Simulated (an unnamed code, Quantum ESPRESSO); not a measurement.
# Li2Se (Fm-3m): third-order response, part 3 of 3

Aim: Raman and infrared lines of Li2Se (Fm-3m).

Quantum ESPRESSO 8.0 development, patched; DFT LDA, scalar-relativistic, plane waves, PseudoDojo norm-conserving pseudopotentials.

So far, lowest optical zone-centre mode (cm⁻¹): step 7 (zone-centre analysis) 305; step 9 (ASR crystal) 306.

**11. The same in the unnamed code**

A second program on the same cell, potentials, cutoff and meshes tests the implementation of the phonon response, not its convergence. Its field response is summed in its own way. Its k mesh is centred on Γ.

This step: DFT LDA, scalar-relativistic, plane waves, PseudoDojo norm-conserving pseudopotentials (unnamed code).

Contents of input.yaml:

```yaml
crystal:
  lattice:
    - [-2.918808682, 0.0, 2.918808682]
    - [0.0, 2.918808682, 2.918808682]
    - [-2.918808682, 2.918808682, 0.0]
  atoms:
    - { symbol: Li, position: [0.75, 0.75, 0.75] }
    - { symbol: Li, position: [0.25, 0.25, 0.25] }
    - { symbol: Se, position: [0.0, 0.0, 0.0] }
kpoints:
  mp_grid: { grid: [8, 8, 8] }
hamiltonian:
  xc: lda
  pseudopotentials: { kind: nc, accuracy: standard }
scf:
  occupations: { method: fixed }
output:
  eigenvalues: true
basis:
  ecutwfc: 1061.244
phonons:
  method: dfpt
  dielectric: true
  rigid_motions: translations
  raman: true
```

Started as:

```bash
> dft run input.yaml --threads 4 --pin off --max-ram 8192MiB --backend cpu --events-out ev --progress --plain --runs-dir out
```

What it wrote:

```text
Warning: basis.ecutwfc = 1061.244 eV is below the records' recommended 1170.089609 eV, and the density's cutoff is lower with it unless basis.ecutrho_ratio is high enough to keep the records' density cutoff: compare with a run at a higher cutoff
Engine: dft, aarch64-unknown-linux-gnu
Pseudopotentials: kind: nc
Pseudopotential: Li, nc, valence charge 3, recommended cutoff 1006.821291 eV (normal), Li.nc.paw (PseudoDojo's, or run here from an input of PseudoDojo's; its table is named by hamiltonian.pseudopotentials.accuracy)
Pseudopotential: Se, nc, valence charge 16, recommended cutoff 1170.089609 eV (normal), Se.nc.paw (PseudoDojo's, or run here from an input of PseudoDojo's; its table is named by hamiltonian.pseudopotentials.accuracy)
Functional definition: SPW92
  exchange = slater_x
  correlation = pw_c
Crystal: 3 atoms, lattice volume = 49.733 Å³
Basis set: ecut = 1061.244 eV, 3839 PW (Γ), exchange–correlation on 90×90×90 points (8 copies of the dense FFT grid, shifted against one another)
Bands: 15, of which v1, the nominal top of the filled ones, is band 11 counted from 1 (10 counted from 0)
Symmetry: 48 space group operations
k-points: 95 of 512 (irreducible under 4 space group operations, time reversal used)
Non-local potential: Li, projectors of the file, l = 0: 2, l = 1: 2
Non-local potential: Se, projectors of the file, l = 0: 2, l = 1: 2, l = 2: 2
Initial density: superposition of atomic densities (chi_scale 0.1, normalization cell, long waves kept (reshape's long-wave potential 0.00 eV rms))
Initial wavefunctions: pseudopotential atomic-orbital guess
Functional: x = slater, c = lda
SCF iter   1: F=—  HF=-3688.919877 eV  |F-HF|=—  |Δ(HF+E_count)|=         —  Δρ=3.61e-2  dr2=4.50e-1  ethr=3.10e-3  ⟨swp⟩=4.5  Hψ=6543  notcnv=0  defer=154
preconditioner: auto → none  [insulator: Δε(μ)=2.596 eV  Ē_g=10.489 eV  n_scr=14 (ndim 8)  ℏωp=14.9 eV  f_vac=0.000  ε∞_Penn≈3.0]
SCF iter   2: F=—  HF=-3688.734068 eV  |F-HF|=—  |Δ(HF+E_count)|=   1.86e-1  Δρ=1.40e-2  dr2=7.65e-2  ethr=2.04e-3  ⟨swp⟩=2.9  Hψ=2826  notcnv=0  defer=178
SCF iter   3: F=—  HF=-3688.710101 eV  |F-HF|=—  |Δ(HF+E_count)|=   2.40e-2  Δρ=3.37e-3  dr2=4.56e-3  ethr=3.48e-4  ⟨swp⟩=2.7  Hψ=2175  notcnv=0  defer=176
SCF iter   4: F=—  HF=-3688.708801 eV  |F-HF|=—  |Δ(HF+E_count)|=   1.30e-3  Δρ=1.01e-3  dr2=1.03e-4  ethr=2.07e-5  ⟨swp⟩=3.9  Hψ=2744  notcnv=0  defer=180
SCF iter   5: F=—  HF=-3688.708807 eV  |F-HF|=—  |Δ(HF+E_count)|=   6.22e-6  Δρ=1.67e-4  dr2=5.89e-6  ethr=4.70e-7  ⟨swp⟩=2.1  Hψ=2462  notcnv=0  defer=180
SCF iter   6: F=—  HF=-3688.708793 eV  |F-HF|=—  |Δ(HF+E_count)|=   1.39e-5  Δρ=5.35e-5  dr2=5.54e-7  ethr=2.68e-8  ⟨swp⟩=2.3  Hψ=2353  notcnv=0  defer=155
SCF iter   7: F=—  HF=-3688.708878 eV  |F-HF|=—  |Δ(HF+E_count)|=   8.44e-5  Δρ=1.67e-6  dr2=4.80e-10  ethr=2.52e-9  ⟨swp⟩=2.0  Hψ=2451  notcnv=0  defer=88
SCF iter   8: F=-3688.708878 eV  HF=-3688.708878 eV  |F-HF|=2.73e-12  |Δ(HF+E_count)|=  2.93e-10  Δρ=2.02e-7  dr2=6.66e-12  ethr=1.00e-12  ⟨swp⟩=9.1  Hψ=8868  notcnv=0
SCF 1 converged in 8 iterations: F = -3688.708878 eV  dr2 = 6.66e-12
DFPT response loops at Γ: preconditioner auto → none (the input reference at scf.mixing.eps_inf says where Resta's filter doesn't serve); β = 0.50; Broyden in place of MSR1
── the response to a field inside a basis, on 8×8×8 k-points: an SCF that follows is theirs, and a resumed run solves both again ──
Bands: 12, of which v1, the nominal top of the filled ones, is band 11 counted from 1 (10 counted from 0)
k-points: 60
Initial density: handed on by an earlier stage of this run
Initial wavefunctions: pseudopotential atomic-orbital guess (no wavefunctions were taken with the density)
Eigensolver: Dense (60 Hₖ)
SCF iter   1: F=—  HF=-3688.704826 eV  |F-HF|=—  |Δ(HF+E_count)|=         —  Δρ=2.93e-4  dr2=5.96e-6  ethr=1.00e-1
preconditioner: auto → none  [insulator: Δε(μ)=2.913 eV  Ē_g=8.694 eV  n_scr=14 (ndim 8)  ℏωp=14.9 eV  f_vac=0.034  ε∞_Penn≈3.9]
SCF iter   2: F=—  HF=-3688.704823 eV  |F-HF|=—  |Δ(HF+E_count)|=   2.45e-6  Δρ=1.24e-4  dr2=7.89e-7  ethr=2.71e-8
SCF iter   3: F=—  HF=-3688.704823 eV  |F-HF|=—  |Δ(HF+E_count)|=   1.93e-7  Δρ=2.21e-5  dr2=4.04e-8  ethr=3.58e-9
SCF iter   4: F=—  HF=-3688.704823 eV  |F-HF|=—  |Δ(HF+E_count)|=   4.74e-9  Δρ=8.36e-6  dr2=2.45e-9  ethr=1.84e-10
SCF iter   5: F=-3688.704823 eV  HF=-3688.704823 eV  |F-HF|=7.73e-12  |Δ(HF+E_count)|=  8.99e-10  Δρ=5.56e-7  dr2=1.27e-11  ethr=1.12e-11
SCF 1 converged in 5 iterations: F = -3688.704823 eV  dr2 = 1.27e-11
DFPT response loops at Γ: mixed as the last ones told, above
DFPT response loops at Γ: mixed as the last ones told, above
SCF converged after 8 iterations
Free energy (F): -3688.708878 eV
Harris-Foulkes:  -3688.708878 eV  (|F-HF|=2.73e-12)
Internal energy: -3688.708878 eV  (E = F + TS)
E sigma→0 (E₀):  -3688.708878 eV
Fermi energy:    4.101220 eV
--- Per-component energies (eV) ---
  E_band       = -574.811521
  E_kinetic    = 2411.468984
  E_local      = -3160.538320  (includes V_loc(G=0)·N_el)
  E_nonlocal   = -1627.865562
  E_hartree    = 1189.811848
  E_xc         = -738.094412
  E_vxc        = -577.500227  (∫ρ·V_xc dr)
  E_ewald      = -1763.491416
  E_smearing   = -0.000000  (= −TS)
  E_closure    = 0.000000  (closes the sum)
  Σ components = -3688.708878   (vs F -3688.708878, Δ=0.00e0)
--- Band table (eV; the first three rows and the last of 95) ---
  k-point 0: bands = [... 7 lower, -7.5848, 4.1012, 4.1012, 4.1012, 7.6578, 9.6209, 9.6209, 9.6209]
  k-point 1: bands = [... 7 lower, -7.5300, 3.3695, 3.9928, 3.9928, 8.1550, 9.8725, 9.8725, 10.0770]
  k-point 2: bands = [... 7 lower, -7.3896, 2.1433, 3.7637, 3.7637, 8.7863, 10.2066, 10.2066, 11.1392]
  k-point 94: bands = [... 7 lower, -7.0439, 1.6217, 2.4542, 2.4542, 6.8413, 10.4453, 14.7817, 14.7817]
--- Phonons (Γ-DFPT): 2 representative perturbations + reference, on 95 of 512 k-points (Σ response iterations 8) ---
  k mesh reduced under 4 symmetry operations, with k and −k counted as one. Each operation leaves every solved perturbation unchanged. A smaller set is not considered because the run solves the response to a homogeneous field
  ASR residual: 2.453e-4 → 0.000e0 eV/Å²; symmetrization residual: 3.888e-6 eV/Å²
  ASR residual per site (eV/Å²): 1.15e-5 1.15e-5 2.45e-4
  Γ frequencies (cm⁻¹): 0.00 0.00 0.00 305.51 305.51 305.51 367.44 367.44 367.44
  ε∞ (high-frequency dielectric tensor):
        4.446799     0.000000    -0.000000
        0.000000     4.446799     0.000000
       -0.000000     0.000000     4.446799
  ε⁰ (static dielectric tensor: ions relaxed, cell fixed):
        7.477268    -0.000000     0.000000
       -0.000000     7.477268    -0.000000
        0.000000    -0.000000     7.477268
  ε⁰ − ε∞ (ionic part):
        3.030469    -0.000000     0.000000
       -0.000000     3.030469    -0.000000
        0.000000    -0.000000     3.030469
  softest optical mode at Γ: 305.51 cm⁻¹; the repairs (sum rule, projections) moved no ω² at Γ by more than (1.49 cm⁻¹)²
  Born effective charges Z* (e; rows j = field, columns β = displacement):
    site 0:
         0.91854   -0.00000    0.00000
         0.00000    0.91854    0.00000
        -0.00000   -0.00000    0.91854
    site 1:
         0.91854   -0.00000    0.00000
         0.00000    0.91854    0.00000
        -0.00000   -0.00000    0.91854
    site 2:
        -1.83708    0.00000   -0.00000
        -0.00000   -1.83708   -0.00000
         0.00000    0.00000   -1.83708
  Z* charge neutrality: 5.781e-4 e pre-enforcement
  solved inside a basis spanned on kpoints, on 8×8×8 k-points transformed towards the longest dipole: ε∞ is read to err by 1.1e-2, Z* by 1.8e-2 e (field_mesh: kpoints solves on kpoints); Z* is corrected for what the basis lacks
  Raman tensors (in the event stream and the table raman_tensors.tsv): an entry may err by 1.1e-3 Å², one of the second-order susceptibility by 2.7e-19 pm/V (basis, points and sum rule); their sum over the sites missed zero by 1.035e-16 Å² ahead of its enforcement
  optical modes at Γ without the LO–TO term, one row a degenerate level:
      ω (cm⁻¹)  modes    IR ((D/Å)²/amu)  static Raman (Å⁴/amu)  depolarisation
        305.51      3            19.7866                 0.0000               —
        367.44      3             0.0000                26.4405           0.750
  optical modes at Γ + LO–TO along q̂ = [1.0000, 0.0000, 0.0000]:
      ω (cm⁻¹)  modes    IR ((D/Å)²/amu)  static Raman (Å⁴/amu)  depolarisation
        305.51      2            13.1910                 0.0000               —
        367.44      3             0.0000                26.4405           0.750
        396.16      1             6.5955                 0.0000               —
  optical modes at Γ + LO–TO along q̂ = [0.0000, 1.0000, 0.0000]:
      ω (cm⁻¹)  modes    IR ((D/Å)²/amu)  static Raman (Å⁴/amu)  depolarisation
        305.51      2            13.1910                 0.0000               —
        367.44      3             0.0000                26.4405           0.750
        396.16      1             6.5955                 0.0000               —
  optical modes at Γ + LO–TO along q̂ = [0.0000, 0.0000, 1.0000]:
      ω (cm⁻¹)  modes    IR ((D/Å)²/amu)  static Raman (Å⁴/amu)  depolarisation
        305.51      2            13.1910                 0.0000               —
        367.44      3             0.0000                26.4405           0.750
        396.16      1             6.5955                 0.0000               —
```

Elapsed: 2 min, on 4 threads of Arm Neoverse V2, shared host; peak memory 1.2 GiB; 7.7 min of CPU time.

This step gave:

```yaml
sum_rule_residual_before_enforcement: 2.45e-4 eV/Å²
miss_of_the_charge_sum_rule: 5.78e-4 e
estimated_error_of_the_dielectric_tensor: 0.01074
estimated_error_of_the_born_charges: 0.01756 e
mean_high_frequency_dielectric_constant: 4.447
mean_static_dielectric_constant: 7.477
highest_mode_moved_by_the_lo_to_term: 396.2 cm⁻¹
```

Transverse modes. Lines of the infrared spectrum (strongest = 100):

```csv
position (cm⁻¹),label,"IR intensity ((D/Å)²/amu), degenerate modes summed, relative"
306,T1u,100
367,T2g,0.0
```

Activity x (w_L - w)^4 (n + 1)/w, 532 nm, 300 K. Lines of the Raman spectrum (strongest = 100):

```csv
position (cm⁻¹),label,"Stokes intensity, strongest 100"
306,T1u,0.0
367,T2g,100
```

**12. Side by side: QE PseudoDojo and the unnamed code, PseudoDojo**

Numbers from this step:

```yaml
root_mean_square_difference: 0.04 cm⁻¹
largest_difference: 0.04 cm⁻¹
```

Frequencies side by side, by row:

| q (reciprocal lattice) | mode | QE PseudoDojo (cm⁻¹) | unnamed code, PseudoDojo (cm⁻¹) |
| --- | --- | --- | --- |
| 0 0 0 | 1 | 0 | 0 |
| 0 0 0 | 2 | 0 | 0 |
| 0 0 0 | 3 | 0 | 0 |
| 0 0 0 | 4 | 305.5 | 305.5 |
| 0 0 0 | 5 | 305.5 | 305.5 |
| 0 0 0 | 6 | 305.5 | 305.5 |
| 0 0 0 | 7 | 367.4 | 367.4 |
| 0 0 0 | 8 | 367.4 | 367.4 |
| 0 0 0 | 9 | 367.4 | 367.4 |

The two runs side by side. Further quantities:

```csv
quantity,QE PseudoDojo,"unnamed code, PseudoDojo"
mean ε∞,4.452,4.447
"largest Born charge in size (e; the first before, the second after the charge sum rule)",1.837,1.837
summed IR intensity ((D/Å)²/amu),19.78,19.79
summed Raman activity (Å⁴/amu),25.76,26.44
```

At the zone centre the largest difference (acoustic modes at Γ apart) is 0.01 % of the highest mode; the summed Raman activity differs by 2.6 %.

**13. Summary of results**

| Item | Value |
| --- | --- |
| space group after relaxation | Fm-3m |
| volume per atom | 16.6 Å³ |
| gap on the k-mesh | 2.74 eV |
| highest optical zone-centre mode (no LO-TO term) | 367.4 cm⁻¹ |
| lowest optical zone-centre mode | 305.5 cm⁻¹ |
| highest mode moved by the LO-TO term | 396 cm⁻¹ |
| mean high-frequency dielectric constant | 4.45 |
| largest Born charge in size (third of the trace) | 1.84 e |
| mean static dielectric constant | 7.48 |
| imaginary optical modes at the zone centre (no q mesh in this session) | none |
| largest difference from the unnamed code, PseudoDojo | 0.04 cm⁻¹ |

The largest Raman activity of Li2Se (Fm-3m) lies at 367 cm⁻¹ and the strongest infrared line at 305 cm⁻¹ (transverse modes). At the LDA level the optical modes of Li2Se (Fm-3m) at the zone centre (no LO-TO term) run from 305 to 367 cm⁻¹. Along the directions run, the highest mode that the macroscopic field moves lies at 396 cm⁻¹. Lattice motion raises the mean dielectric constant from 4.452 to 7.481. The Born charge of Li is 0.9182 e against a formal charge of +1, close to the ionic value. Of the 6 optical modes, 3 are infrared active alone and 3 are Raman active alone; inversion symmetry keeps the two sets apart. QE PseudoDojo and the unnamed code, PseudoDojo agree to 0.04 cm⁻¹ (0.01 % of the highest mode compared) on all solved modes but the acoustic ones at Γ, without the LO-TO term. These are harmonic frequencies at zero temperature: anharmonic shifts and linewidths and thermal expansion are left out. The relaxation ran at 78 Ry, under the 86 Ry recommended for these files; the stress of so short a basis can leave the cell about one per cent too small. The unnamed code warns that the cutoff lies 9 % under the one recommended for these files; agreement at one cutoff is not convergence. The build is a development version in which the Raman tensors of release 7.5 are mended; dynmat.x leaves out the electro-optic term of LO lines.

[Host names and launcher messages were left out of these logs when they were recorded.]

[Logs are printed without paths, hosts, clocks, repeated set-up lines and the standing remarks that a program may print on its own settings, such as how far it seeks lower states.]

[Hosts, paths, dates, database ids (printed as entryN), source tags and the programs' standing remarks are cut or masked in the printed files.]
